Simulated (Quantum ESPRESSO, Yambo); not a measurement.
# A GW run on SiC (Moissanite) in Yambo, with inputs changed

A base run on SiC (Moissanite), then changed inputs.

Program: Yambo 5.3.0. Level of theory: PBE and many-body steps on it, plane waves. Results are calculated unless marked as measured.

Most raw output is cut from this account.

### Step 1. Set-up

The structure is hexagonal, space group P6_3mc (No. 186). The conventional cell has a = 3.081 Å, b = 3.081 Å, c = 15.125 Å, α = 90.00°, β = 90.00°, γ = 120.00°. Nearest to Si lie 4 C at 1.88 to 1.90 Å. Si has 4 C at 1.89 Å nearest. Nearest to Si lie 4 C at 1.89 Å. Nearest to C lie 4 Si at 1.88 to 1.89 Å. C has 4 Si at 1.89 Å nearest. Nearest to C lie 4 Si at 1.89 to 1.90 Å. Farther neighbours are not listed.

As a file:

```cif
data_structure
_symmetry_space_group_name_H-M 'P6_3mc'
_symmetry_Int_Tables_number 186
_cell_length_a 3.0810
_cell_length_b 3.0810
_cell_length_c 15.1248
_cell_angle_alpha 90.000
_cell_angle_beta 90.000
_cell_angle_gamma 120.000
_cell_volume 124.34
loop_
_atom_site_label
_atom_site_type_symbol
_atom_site_symmetry_multiplicity
_atom_site_Wyckoff_symbol
_atom_site_fract_x
_atom_site_fract_y
_atom_site_fract_z
_atom_site_occupancy
Si1 Si 2 a 0.00000 0.00000 0.00000 1
Si2 Si 2 b 0.33333 0.66667 0.16640 1
Si3 Si 2 b 0.66667 0.33333 0.33290 1
C1 C 2 b 0.33333 0.66667 0.04120 1
C2 C 2 b 0.66667 0.33333 0.20800 1
C3 C 2 a 0.00000 0.00000 0.37460 1
```

The cell and positions come from the Crystallography Open Database and are kept as given unless a step says otherwise.

### Step 2. Base

This step: Yambo 5.3.0; G0W0 on PBE, plane waves, norm-conserving pseudopotentials.

Now the one-shot GW correction: screening in the RPA, then the self-energy of the levels asked for.

Input file gw2.in:

```
HF_and_locXC
gw0
dyson
ppa
em1d
rim_cut
RandQpts= 1000000
RandGvec= 1 RL
EXXRLvcs= 74 Ry
VXCRLvcs= 296 Ry
Chimod= "HARTREE"
% BndsRnXp
 1 | 235 |
%
NGsBlkXp= 10 Ry
% LongDrXp
 1 | 1 | 1 |
%
% GbndRnge
 1 | 235 |
%
DysSolver= "n"
ExtendOut
PPAPntXp= 27.21138 eV
% QPkrange
 1 | 1 | 23 | 26 |
 4 | 4 | 23 | 26 |
%
```

Launch:

```sh
$ OMP_NUM_THREADS=2 mpirun -n 2 yambo -F gw2.in -J gw2 -C gw2 > gw2.log
```

Wall time 10 min (2 MPI ranks of Arm Neoverse V1, shared host); peak memory 1.3 GiB.

This step gave:

- G0W0 gap on the points computed: 2.620 eV
- starting gap on the mesh: 2.017 eV
- k of the valence top: 0, 0, 0
- k of the conduction bottom: 0, -0.5, 0
- least direct G0W0 gap on the computed points: 3.886 eV
- Z at the valence top: 0.8006
- Z at the conduction bottom: 0.8232

The gap on the mesh goes from 2.02 eV to 2.62 eV, a correction of +0.60 eV.

### Step 3. Core charge in Vxc

gw6.in, as its differences from gw2.in of step 2:

```diff
@@ -28 +28,2 @@
 %
+UseNLCC
```

Launch:

```sh
$ OMP_NUM_THREADS=2 mpirun -n 2 yambo -F gw6.in -J gw6,gw2_W -C gw6 > gw6.log
```

The job ended after 2.1 min (2 MPI ranks; peak memory 1.2 GiB).

This step gave:

- G0W0 gap on the points computed: 2.421 eV
- starting gap on the mesh: 2.017 eV
- k of the valence top: 0, 0, 0
- k of the conduction bottom: 0, -0.5, 0
- least direct G0W0 gap on the computed points: 3.701 eV
- Z at the valence top: 0.8006
- Z at the conduction bottom: 0.8232

Against G0W0 in Yambo (6×6×1 mesh, 235 bands, screening to 136.1 eV, Godby-Needs plasmon pole), the gap moves by −0.200 eV.

### Step 4. No random integration

gw7.in, as its differences from gw6.in of step 3:

```diff
@@ -6,3 +6,3 @@
 rim_cut
-RandQpts= 1000000
+RandQpts= 0
 RandGvec= 1 RL
@@ -28,2 +28 @@
 %
-UseNLCC
```

Launch:

```sh
$ OMP_NUM_THREADS=2 mpirun -n 2 yambo -F gw7.in -J gw7,gw2_W -C gw7 > gw7.log
```

Run time: 2.1 min. Hardware: 2 MPI ranks; peak memory 1.2 GiB; 8.1 min of CPU time.

This step gave:

- G0W0 gap on the points computed: 2.607 eV
- starting gap on the mesh: 2.017 eV
- k of the valence top: 0, 0, 0
- k of the conduction bottom: 0, -0.5, 0
- least direct G0W0 gap on the computed points: 3.873 eV
- Z at the valence top: 0.8021
- Z at the conduction bottom: 0.8248

### Step 5. Exchange cutoff of one rydberg

gw8.in, as its differences from gw7.in of step 4:

```diff
@@ -6,5 +6,5 @@
 rim_cut
-RandQpts= 0
+RandQpts= 1000000
 RandGvec= 1 RL
-EXXRLvcs= 74 Ry
+EXXRLvcs= 1 Ry
 VXCRLvcs= 296 Ry
```

Launch:

```sh
$ OMP_NUM_THREADS=2 mpirun -n 2 yambo -F gw8.in -J gw8,gw2_W -C gw8 > gw8.log
```

Elapsed: 2.1 min, on 2 MPI ranks; peak memory 1.3 GiB.

The run ended normally, though the input holds a fault or crude settings.

The fault put into this input: exchange cutoff of one rydberg. It printed a gap of -0.08 eV, an artefact of the input.

### Step 6. The runs together

Times are wall times on 2 MPI ranks of Arm Neoverse V1, shared host, good to a factor of about two.

```
                  run   mesh  bands  screening cutoff (eV)  DFT gap (eV)  gap on the mesh (eV)  direct (eV)     time
                 base  6×6×1    235                  136.1         2.017                 2.620        3.886   10 min
   core charge in Vxc  6×6×1    235                  136.1         2.017                 2.421        3.701  2.1 min
no random integration  6×6×1    235                  136.1         2.017                 2.607        3.873  2.1 min
```

### Step 7. Outcome

```json
{
 "base": "2.620 eV",
 "core charge in Vxc": "2.421 eV",
 "no random integration": "2.607 eV",
 "known limits": "not at the basis limit; coarse k mesh"
}
```

Core charge in Vxc: −0.200 eV against base (keys changed: UseNLCC). No random integration: −0.014 eV against base (keys changed: RandQpts). Bands and cutoff are finite, so the gap is not at the basis limit. The miss can reach some tenths of an eV and take either sign; the mesh is an error of its own. In the G0W0 runs levels were corrected at 2 k points alone, so a gap called «on the mesh» is the least over those, and an edge elsewhere would be missed. The 6×6×1 mesh is coarse for this cell, which bears on the long-range parts of exchange and screening.

[Paths, hosts, dates, memory and timing lines, banners, echoed tables and standing remarks are left out of the program output.]

[Logs are printed without paths, hosts, clocks, repeated set-up lines and the standing remarks that a program may print on its own settings, such as how far it seeks lower states.]

[Runs of the session that timed out or met a known fault of the program may be left out.]

[Hosts, paths, dates, database ids (printed as entryN), source tags and the programs' standing remarks are cut or masked in the printed files.]

[This study's Quantum ESPRESSO runs used version 7.5.]
